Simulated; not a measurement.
## Dielectric function and optical constants of V2O5

Aim: the dielectric function of V2O5, and the optical constants that follow from it.

Calculated with an electronic-structure code; DFT, PBEsol+U, plane-wave PAW, default files, scalar-relativistic, independent-particle optical response without local fields.

### Step 1. The structure

It takes space group Pmmn (No. 59, orthorhombic). Conventional cell: a = 3.564 Å, b = 11.512 Å, c = 4.368 Å, α = 90.00°, β = 90.00°, γ = 90.00°. V has 5 O at 1.58 to 2.02 Å nearest. O has 2 V at 1.78 Å nearest. Nearest to O lie 3 V at 1.88 to 2.02 Å. Nearest to O lie 1 V at 1.58 Å. Farther neighbours and most contacts between anions are not listed.

### Step 2. Ground state and bands

The self-consistent density comes first; it also tells whether there is a gap, which decides the occupations and the need for a Drude term.

This step: DFT, PBEsol+U, plane-wave PAW, default files, scalar-relativistic, ground state.

File input.yaml:

```yaml
crystal:
  lattice:
    - [3.564, 0.0, 0.0]
    - [0.0, 11.512, 0.0]
    - [0.0, 0.0, 4.368]
  atoms:
    - { symbol: V, position: [0.5, 0.64882, 0.8917], spin: 2.0 }
    - { symbol: V, position: [0.5, 0.35118, 0.8917], spin: -2.0 }
    - { symbol: V, position: [0.0, 0.14882, 0.1083], spin: 2.0 }
    - { symbol: V, position: [0.0, 0.85118, 0.1083], spin: -2.0 }
    - { symbol: O, position: [0.5, 0.5, 0.001] }
    - { symbol: O, position: [0.0, 0.0, 0.999] }
    - { symbol: O, position: [0.5, 0.8189, 0.003] }
    - { symbol: O, position: [0.5, 0.1811, 0.003] }
    - { symbol: O, position: [0.0, 0.3189, 0.997] }
    - { symbol: O, position: [0.0, 0.6811, 0.997] }
    - { symbol: O, position: [0.5, 0.6457, 0.531] }
    - { symbol: O, position: [0.5, 0.3543, 0.531] }
    - { symbol: O, position: [0.0, 0.1457, 0.469] }
    - { symbol: O, position: [0.0, 0.8543, 0.469] }
magnetization:
  spin_polarized: true
kpoints:
  mp_grid: { grid: [6, 2, 5] }
  band_path:
    path:
      - [[0.0, 0.0, 0.0], [-0.5, 0.0, 0.0], [-0.5, 0.0, -0.5], [0.0, 0.0, -0.5], [0.0, 0.0, 0.0], [0.0, -0.5, 0.0], [-0.5, -0.5, 0.0], [-0.5, -0.5, -0.5], [0.0, -0.5, -0.5], [0.0, -0.5, 0.0]]
      - [[0.0, 0.0, -0.5], [0.0, -0.5, -0.5]]
      - [[-0.5, -0.5, 0.0], [-0.5, 0.0, 0.0]]
      - [[-0.5, 0.0, -0.5], [-0.5, -0.5, -0.5]]
    npoints: 4
scf:
  occupations: { method: fermi_dirac, width: 0.05 }
  n_extra_bands: 18
hamiltonian:
  xc: pbesol
  pseudopotentials: { kind: paw }
  hubbard: [{ species: V, l: d, u_eff: 3.25 }]
output:
  forces: true
  stress: true
  populations: true
  write_bands: true
  write_density: true
  write_potential: true
  elf: true
  volumetric_format: npy
```

On the command line:

```
$ dft run input.yaml --threads 8 --pin off --max-ram 16384MiB --backend cpu --events-out ev --progress --plain --runs-dir out
```

Numbers of over 12 decimals in the logs are rounded to 6 here.

The program printed:

```text
V: projections on atomic orbitals take those of the free atom [Ne] 3s2 3p6 3d3 4s2, of charge +0.00 (hamiltonian.pseudopotentials.projection_atoms); the dataset's partial waves leave at most 5.8e-7 of an orbital's norm unspanned inside its sphere
O: projections on atomic orbitals take those of the free atom [He] 2s2 2p4, of charge +0.00 (hamiltonian.pseudopotentials.projection_atoms); the dataset's partial waves leave at most 1.9e-8 of an orbital's norm unspanned inside its sphere
scf.n_extra_bands = 18 over 56 filled bands (N_el = 112.0): the run solves 74 bands
Engine: dft, aarch64-unknown-linux-gnu
Pseudopotentials: kind: paw
Pseudopotential: V, paw, valence charge 13, recommended cutoff 420 eV (normal), V.paw
Pseudopotential: O, paw, valence charge 6, recommended cutoff 420 eV (normal), O.paw
Functional definition: PBEsol
  exchange = pbesol_x
  correlation = pbesol_c
Crystal: 14 atoms, lattice volume = 179.214 Å³
Basis set: ecut = 420 eV, 3495 PW (Γ), exchange–correlation on 48×160×60 points (8 copies of the dense FFT grid, shifted against one another)
Bands: 74, of which v1, the nominal top of the filled ones, is band 56 counted from 1 (55 counted from 0)
Symmetry: 4 space group operations
Space group: Pmn21 (ITA 31), of the structure as read, at distance tolerance 5.6e-5 Å
Magnetic group: BNS 59.407 (UNI 505), of the structure as read, at distance tolerance 5.6e-5 Å
k-points: 24 of 60
Non-local potential: V, projectors of the file, l = 0: 3, l = 1: 2, l = 2: 3, l = 3: 1
Non-local potential: O, projectors of the file, l = 0: 2, l = 1: 2, l = 2: 1
PAW form: soft (Blöchl's): semilocal exchange-correlation on the pseudo side does not see the compensation charge
PAW frozen core: V, regenerated for the run's functional, and the local potential with it (the file was generated under x = pbe(κ = 0.804, μ = 0.219515), c = pbe(β = 0.066725))
PAW frozen core: O, regenerated for the run's functional, and the local potential with it (the file was generated under x = pbe(κ = 0.804, μ = 0.219515), c = pbe(β = 0.066725))
PAW one-centre angular grid: V, 590 points (default); XC on 64 Gauss nodes
PAW one-centre angular grid: O, 110 points (default); XC on 64 Gauss nodes
Initial density: superposition of atomic densities (chi_scale 0.1, normalization cell, long waves kept (reshape's long-wave potential 0.06 eV rms))
Starting moments: Σ|m| = 8 μB on 4 of 14 sites
Starting magnetic order: antiferromagnet; an inversion exchanges its spin sublattices: spin-degenerate at every k-point
Initial wavefunctions: pseudopotential atomic-orbital guess
Functional: x = pbesol(κ = 0.804, μ = 0.123457), c = pbesol(β = 0.046)
SCF iter   1: F=—  HF=-17141.999587 eV  |F-HF|=—  |Δ(HF+E_count)|=         —  Δρ=7.38e-2 (↑7.38e-2 ↓7.38e-2)  dr2=2.01e1  dr2_m=5.54e0  M=-0.000 μB ∫|m|=5.764 μB  β_m=0.30  ethr=3.10e-3  ⟨swp⟩=5.1  Hψ=11859  notcnv=0  defer=118
preconditioner: auto → Resta (q_TF=auto, 2.523 Å⁻¹)  ε∞=7.1  [insulator: Δε(μ)=1.184 eV  Ē_g=10.018 eV  σ=0.050 eV  W_gap=1.00  n_scr=48 (ndim 8)  ℏωp=24.8 eV  f_vac=0.081  D(μ)=0.00/eV (n_scr^D=0)  ε∞_Penn≈7.1]
spin=Collinear: Resta preconditioning applied to the charge; magnetization (m = ρ↑ − ρ↓) channel mixes plain (no charge-response kernel on spin).
SCF iter   2: F=—  HF=-17141.216289 eV  |F-HF|=—  |Δ(HF+E_count)|=   7.83e-1  Δρ=5.79e-2 (↑5.79e-2 ↓5.79e-2)  dr2=5.11e0  dr2_m=4.23e0  M=0.000 μB ∫|m|=4.126 μB  β_m=0.30  ethr=3.10e-3  ⟨swp⟩=2.9  Hψ=6960  notcnv=0  defer=532
SCF iter   3: F=—  HF=-17141.410941 eV  |F-HF|=—  |Δ(HF+E_count)|=   1.95e-1  Δρ=4.07e-2 (↑4.07e-2 ↓4.07e-2)  dr2=2.50e0  dr2_m=2.25e0  M=0.000 μB ∫|m|=3.937 μB  β_m=0.30  ethr=3.10e-3  ⟨swp⟩=2.4  Hψ=4664  notcnv=0  defer=520
SCF iter   4: F=—  HF=-17141.350931 eV  |F-HF|=—  |Δ(HF+E_count)|=   6.00e-2  Δρ=3.06e-2 (↑3.06e-2 ↓3.06e-2)  dr2=3.57e-1  dr2_m=1.46e0  M=-0.000 μB ∫|m|=3.374 μB  β_m=0.30  ethr=2.23e-3  ⟨swp⟩=2.2  Hψ=5002  notcnv=0  defer=520
SCF iter   5: F=—  HF=-17141.657158 eV  |F-HF|=—  |Δ(HF+E_count)|=   3.06e-1  Δρ=2.49e-2 (↑2.49e-2 ↓2.49e-2)  dr2=1.15e-1  dr2_m=9.86e-1  M=-0.000 μB ∫|m|=2.889 μB  β_m=0.30  ethr=3.19e-4  ⟨swp⟩=3.2  Hψ=5952  notcnv=0  defer=494
SCF iter   6: F=—  HF=-17141.904268 eV  |F-HF|=—  |Δ(HF+E_count)|=   2.47e-1  Δρ=1.95e-2 (↑1.95e-2 ↓1.95e-2)  dr2=5.94e-2  dr2_m=6.11e-1  M=-0.000 μB ∫|m|=2.592 μB  β_m=0.30  ethr=1.03e-4  ⟨swp⟩=2.9  Hψ=5996  notcnv=0  defer=486
SCF iter   7: F=—  HF=-17142.054412 eV  |F-HF|=—  |Δ(HF+E_count)|=   1.50e-1  Δρ=1.61e-2 (↑1.61e-2 ↓1.61e-2)  dr2=8.58e-3  dr2_m=4.23e-1  M=0.000 μB ∫|m|=2.253 μB  β_m=0.30  ethr=5.30e-5  ⟨swp⟩=2.7  Hψ=4934  notcnv=0  defer=486
SCF iter   8: F=—  HF=-17142.166620 eV  |F-HF|=—  |Δ(HF+E_count)|=   1.12e-1  Δρ=1.34e-2 (↑1.34e-2 ↓1.34e-2)  dr2=1.48e-3  dr2_m=2.96e-1  M=-0.000 μB ∫|m|=1.970 μB  β_m=0.30  ethr=7.66e-6  ⟨swp⟩=3.1  Hψ=6140  notcnv=0  defer=482
SCF iter   9: F=—  HF=-17142.239114 eV  |F-HF|=—  |Δ(HF+E_count)|=   7.25e-2  Δρ=1.13e-2 (↑1.13e-2 ↓1.13e-2)  dr2=8.84e-4  dr2_m=2.08e-1  M=0.000 μB ∫|m|=1.729 μB  β_m=0.30  ethr=1.32e-6  ⟨swp⟩=2.8  Hψ=5978  notcnv=0  defer=462
Mixer restart at iter 9: flushing history
spin-set hold released at iteration 9 (site moments contracting): the magnetisation degrees of freedom join the quasi-Newton model from the next iteration; the mixer history was flushed
[...]
SCF iter  14: F=—  HF=-17142.437826 eV  |F-HF|=—  |Δ(HF+E_count)|=   1.22e-3  Δρ=1.91e-4 (↑1.86e-4 ↓1.91e-4)  dr2=1.02e-4  dr2_m=3.33e-5  M=0.000 μB ∫|m|=0.017 μB  β_m=0.90  ethr=4.37e-7  ⟨swp⟩=2.5  Hψ=6012  notcnv=0  defer=474
SCF iter  15: F=—  HF=-17142.437874 eV  |F-HF|=—  |Δ(HF+E_count)|=   4.88e-5  Δρ=1.37e-4 (↑1.37e-4 ↓1.36e-4)  dr2=1.12e-4  dr2_m=2.97e-6  M=0.000 μB ∫|m|=0.004 μB  β_m=0.74  ethr=9.09e-8  ⟨swp⟩=2.0  Hψ=4998  notcnv=0  defer=474
SCF iter  16: F=—  HF=-17142.437858 eV  |F-HF|=—  |Δ(HF+E_count)|=   1.61e-5  Δρ=2.42e-5 (↑2.42e-5 ↓2.40e-5)  dr2=9.01e-7  dr2_m=6.93e-7  M=0.000 μB ∫|m|=0.002 μB  β_m=0.87  ethr=9.09e-8  ⟨swp⟩=2.0  Hψ=4518  notcnv=0  defer=474
SCF iter  17: F=—  HF=-17142.437860 eV  |F-HF|=—  |Δ(HF+E_count)|=   1.35e-6  Δρ=1.54e-5 (↑1.53e-5 ↓1.54e-5)  dr2=1.52e-6  dr2_m=2.74e-8  M=0.000 μB ∫|m|=0.000 μB  β_m=0.69  ethr=8.04e-10  ⟨swp⟩=2.0  Hψ=5546  notcnv=0  defer=474
SCF iter  18: F=—  HF=-17142.437859 eV  |F-HF|=—  |Δ(HF+E_count)|=   2.02e-7  Δρ=5.42e-6 (↑5.20e-6 ↓5.42e-6)  dr2=1.62e-7  dr2_m=1.06e-8  M=0.000 μB ∫|m|=0.000 μB  β_m=0.67  ethr=8.04e-10  ⟨swp⟩=2.0  Hψ=4824  notcnv=0  defer=474
iter 19 did not close the SCF: its close was put off for a magnetic moment that had not settled (scf_convergence_deferred on its scf_iter line)
SCF iter  19: F=-17142.437859 eV  HF=-17142.437859 eV  |F-HF|=5.83e-8  |Δ(HF+E_count)|=   8.88e-9  Δρ=3.54e-6 (↑3.54e-6 ↓3.40e-6)  dr2=7.44e-8  dr2_m=3.22e-9  M=0.000 μB ∫|m|=0.000 μB  β_m=0.57  ethr=8.93e-11  ⟨swp⟩=13.1  Hψ=22069  notcnv=0
iter 20 did not close the SCF: its close was put off for a magnetic moment that had not settled (scf_convergence_deferred on its scf_iter line)
SCF iter  20: F=-17142.437859 eV  HF=-17142.437859 eV  |F-HF|=4.87e-10  |Δ(HF+E_count)|=   3.28e-9  Δρ=1.05e-6 (↑1.05e-6 ↓9.57e-7)  dr2=3.68e-9  dr2_m=8.89e-10  M=0.000 μB ∫|m|=0.000 μB  β_m=0.71  ethr=6.64e-11  ⟨swp⟩=5.5  Hψ=17344  notcnv=0
SCF iter  21: F=-17142.437859 eV  HF=-17142.437859 eV  |F-HF|=1.49e-10  |Δ(HF+E_count)|=   2.66e-9  Δρ=3.35e-7 (↑3.35e-7 ↓3.04e-7)  dr2=6.71e-10  dr2_m=5.77e-11  M=0.000 μB ∫|m|=0.000 μB  ethr=3.29e-12  ⟨swp⟩=4.9  Hψ=15800  notcnv=0
SCF 1 converged in 21 iterations: F = -17142.437859 eV  dr2 = 6.71e-10
  greatest PAW one-centre occupation: 1.000 electrons in one spin orbital (limit 2), on the V atom at site 3 (counted from 0), in its partial waves of l = 0
WARN: the starting moments were not kept: the SCF closed with an absolute magnetisation of 2.0e-5 μB, where they sum to 8 μB in size (4 sites). That is at most 0.1 of that sum. Measured as dr2_m measures the in/out step, that magnetisation stands 4.2e-11 eV from none, at or under the dr2_threshold of 1.0e-7 eV: it is no larger than a step whose dr2_m would equal this threshold. The system may hold no moment; this SCF [...]
NSCF: frozen V_eff on 52 k-points
SCF converged after 21 iterations
Magnetization: 0.0000 μB (56.0000 up, 56.0000 down)
Absolute magnetization: 0.0000 μB (∫|ρ↑−ρ↓|, with the PAW one-centre terms)
Spin contamination: 0.0000 ħ² per cell (⟨S²⟩ above its minimum at these occupations)
Per-site moments (μB) at R_I (Å): [(1.4945670197112728e-6, 0.650078), (-1.5064171632584029e-6, 0.650078), (1.4945670198112246e-6, 0.650078), (-1.506417163320457e-6, 0.650078), (5.945204499296213e-10, 0.733629), (5.94520430777949e-10, 0.733629), (-6.463580441721445e-7, 0.774487), (6.448078863846677e-7, 0.774487), (-6.46358044235369e-7, 0.774487), (6.448078864334099e-7, 0.774487), (-1.162582843696437e-6, 0.650078), (1.1768071248753523e-6, 0.650078), (-1.162582843714061e-6, 0.650078), (1.1768071249553103e-6, 0.650078)]
Free energy (F): -17142.437859 eV
Harris-Foulkes:  -17142.437859 eV  (|F-HF|=1.49e-10)
Internal energy: -17142.437859 eV  (E = F + TS)
E sigma→0 (E₀):  -17142.437859 eV
Fermi energy:    5.328830 eV
--- Per-component energies (eV) ---
  E_band       = -1428.193983
  E_kinetic    = 3080.039904
  E_local      = -11234.219215  (includes V_loc(G=0)·N_el)
  E_nonlocal   = 280.817454
  E_hartree    = 4571.397336
  E_xc         = -1240.060484
  E_vxc        = -1585.308882  (∫ρ·V_xc dr)
  E_hubbard    = 13.914789  (on-site DFT+U / exact-exchange correction)
  E_vhub       = 6.983509  (the Hubbard potential's part of the band-sum identity)
  E_paw        = -5851.668093  (= ΣΔE_a)
  E_vpaw       = -1119.328238  (= ΣTr[D̂ρ^β])
  E_aug_tail   = 0.025004  (compensation charges beyond the density's cutoff)
  E_ewald      = -6763.636150
  E_core_change = 0.951595  (= ΣΔE_core)
  E_smearing   = -0.000000  (= −TS)
  E_closure    = 0.000000  (closes the sum)
  Σ components = -17142.437859   (vs F -17142.437859, Δ=0.00e0)
--- Forces (eV/Å), atoms counted from 1 ---
  atom   1  V      0.00000000    -0.04041632     0.12533265
  atom   2  V      0.00000000     0.04041895     0.12533131
  atom   3  V      0.00000000    -0.04041632    -0.12533265
  atom   4  V      0.00000000     0.04041895    -0.12533131
  atom   5  O      0.00000000    -0.00000236    -0.03358145
  atom   6  O      0.00000000    -0.00000236     0.03358145
  atom   7  O      0.00000000    -0.10183826    -0.00435598
  atom   8  O      0.00000000     0.10183844    -0.00435583
  atom   9  O      0.00000000    -0.10183826     0.00435598
  atom  10  O      0.00000000     0.10183844     0.00435583
  atom  11  O      0.00000000     0.02340814    -0.15689796
  atom  12  O      0.00000000    -0.02340820    -0.15689435
  atom  13  O      0.00000000     0.02340814     0.15689796
  atom  14  O      0.00000000    -0.02340820     0.15689435
  max |Σ_I F_I| component: 7.81e-7 eV/Å
--- Stress (GPa, compression-positive) ---
       -0.334062       0.000000       0.000000
        0.000000      -0.925315       0.000000
        0.000000       0.000000       0.883278
  P = ⅓ Tr σ = -0.1254 GPa (-1.254 kbar)
--- Band table (eV; the first three rows and the last of 48) ---
  k-point 0 ↑: bands = [... 52 lower, 3.2764, 3.4698, 3.5498, 3.5888, 6.4211, 6.4899, 7.6378, 7.7325, ... 14 higher]
  k-point 1 ↑: bands = [... 52 lower, 3.3224, 3.5688, 3.6888, 3.7383, 6.4599, 6.5417, 7.6973, 7.7514, ... 14 higher]
  k-point 2 ↑: bands = [... 52 lower, 3.4700, 3.7923, 3.9059, 4.0702, 6.5325, 6.6159, 7.7565, 7.8058, ... 14 higher]
  k-point 23 ↓: bands = [... 52 lower, 4.1222, 4.1222, 4.1664, 4.1664, 6.9497, 6.9497, 7.5004, 7.5004, ... 14 higher]
Occupation matrices written to <dir>
--- Löwdin populations: 14 sites ---
  site symbol       q [e]    m [muB]
     0      V     11.5486     0.0000
     1      V     11.5486    -0.0000
     2      V     11.5486     0.0000
     3      V     11.5486    -0.0000
     4      O      6.5774     0.0000
     5      O      6.5774     0.0000
     6      O      6.6896    -0.0000
     7      O      6.6896     0.0000
     8      O      6.6896    -0.0000
     9      O      6.6896     0.0000
    10      O      6.3666    -0.0000
    11      O      6.3666     0.0000
    12      O      6.3666    -0.0000
    13      O      6.3666     0.0000
  spilling = 0.003803 (of n_electrons = 112.000000)
```

Elapsed: 77 s, on 8 threads of Arm Neoverse V1, shared host; peak memory 1.7 GiB; 10 min of CPU time.

The column dr2 measures how far the density is from self-consistency, as an energy; F and HF (Harris–Foulkes) agree once it is small.

Read-outs, printed or worked out from the files:

| Quantity | Value |
| --- | --- |
| free energy | -17142.4379 eV |
| Fermi energy | 5.329 eV |
| gap by band count | 2.246 eV |
| electrons | 112 |
| symmetry operations | 4 |
| pressure | -0.1254 GPa |
| gap on the k-mesh | 2.246 eV |
| volume | 179.2 Å³ |
| gap on the path | 2.189 eV |

There is a gap, 2.19 eV on the path, so no carriers' term is needed. The cell is left with a pressure of -0.1 GPa and forces up to 0.16 eV/Å, as it stands unrelaxed at this level.

Both spins together. The electronic bands at the labelled points (eV, zero at the Fermi level; v1 is the highest filled band, c1 the lowest empty one):

```
    point     v4     v3     v2     v1    c1    c2    c3    c4
        Γ  -1.78  -1.78  -1.74  -1.74  1.09  1.09  1.16  1.16
  halfway  -1.54  -1.54  -1.52  -1.52  1.33  1.33  1.51  1.51
        X  -1.68  -1.68  -1.68  -1.68  1.53  1.53  1.53  1.53
  halfway  -1.39  -1.39  -1.39  -1.39  1.54  1.54  1.54  1.54
        S  -1.10  -1.10  -1.10  -1.10  1.56  1.56  1.56  1.56
  halfway  -1.24  -1.24  -1.20  -1.20  1.39  1.39  1.51  1.51
        Y  -1.34  -1.34  -1.22  -1.22  1.22  1.22  1.30  1.30
  halfway  -1.61  -1.61  -1.49  -1.49  1.15  1.15  1.23  1.23
        Γ  -1.78  -1.78  -1.74  -1.74  1.09  1.09  1.16  1.16
  halfway  -1.79  -1.79  -1.76  -1.76  1.10  1.10  1.15  1.15
        Z  -1.78  -1.78  -1.78  -1.78  1.12  1.12  1.12  1.12
  halfway  -1.54  -1.54  -1.54  -1.54  1.45  1.45  1.45  1.45
        U  -1.61  -1.61  -1.61  -1.61  1.62  1.62  1.62  1.62
  halfway  -1.41  -1.41  -1.41  -1.41  1.62  1.62  1.62  1.62
        R  -1.10  -1.10  -1.10  -1.10  1.62  1.62  1.62  1.62
  halfway  -1.21  -1.21  -1.21  -1.21  1.46  1.46  1.46  1.46
        T  -1.28  -1.28  -1.28  -1.28  1.26  1.26  1.26  1.26
  halfway  -1.53  -1.53  -1.53  -1.53  1.19  1.19  1.19  1.19
        Z  -1.78  -1.78  -1.78  -1.78  1.12  1.12  1.12  1.12
jump to Y  -1.34  -1.34  -1.22  -1.22  1.22  1.22  1.30  1.30
  halfway  -1.32  -1.32  -1.24  -1.24  1.23  1.23  1.29  1.29
        T  -1.28  -1.28  -1.28  -1.28  1.26  1.26  1.26  1.26
jump to U  -1.61  -1.61  -1.61  -1.61  1.62  1.62  1.62  1.62
  halfway  -1.64  -1.64  -1.64  -1.64  1.58  1.58  1.58  1.58
        X  -1.68  -1.68  -1.68  -1.68  1.53  1.53  1.53  1.53
jump to S  -1.10  -1.10  -1.10  -1.10  1.56  1.56  1.56  1.56
```

Electrostatic potential energy in the bc plane at fractional x = 0.000, with atoms of V and O within 0.2 Å of it. With pseudopotentials it is smooth inside the atoms' cores, unlike the true potential.

Values in eV, 7 rows by 16 columns, each cell a mean:
```
-20   0 -11   0  -9 -24   7  11  11  10 -16 -18   3 -10  -4 -12
 11  10   8   9  10   9  10  11  11  10   9   9  10   8   9  11
 12   7  -7   8  11  11  11  11  11  11  11  11  10  -5   3  12
 12  -6 -39  -4  12  12  12  12  12  12  12  12   6 -35 -20  11
 10  -1 -26   0  10  12  12  12  12  12  12  11   5 -23 -10   9
  3 -14 -25 -15   5   5  11  12  12  12   7   5  -7 -25 -21   2
-31 -19 -24 -18 -17 -32   6  12  12  10 -23 -27 -10 -25 -23 -24
```
Atoms in or near the plane, at fractional coordinates: V at (0.15, 0.11), V at (0.85, 0.11), O at (0.00, 0.00), O at (0.32, 0.00), O at (0.68, 0.00), O at (0.15, 0.47), O at (0.85, 0.47).

Valence density in the bc plane at fractional x = 0.000, with atoms of V and O within 0.2 Å of it. It is the smooth field of the valence electrons, not physical close to the nuclei.

Ten even steps from '0' (0 e/Å³) to '9' (15 e/Å³), each cell a mean:
```
31000000023200000000133100010002
10000000001000000000011000000000
00000000000000000000000000000000
00000000000000000000000000000000
00001100000000000000000000010000
00013310000000000000000000242000
00014410000000000000000000243000
00002100000000000000000000121000
00001100000000000000000000121000
00015520000000000000000000363000
21038930012100000000022001696101
42015510034200000000144100353113
```
Atoms in or near the plane, at fractional coordinates: V at (0.15, 0.11), V at (0.85, 0.11), O at (0.00, 0.00), O at (0.32, 0.00), O at (0.68, 0.00), O at (0.15, 0.47), O at (0.85, 0.47).

(Part 1 of 2 ends here.)

[Logs are printed without paths, hosts, clocks, repeated set-up lines and the standing remarks that a program may print on its own settings, such as how far it seeks lower states.]

[Hosts, paths, dates, database ids (printed as entryN), source tags and the programs' standing remarks are cut or masked in the printed files.]
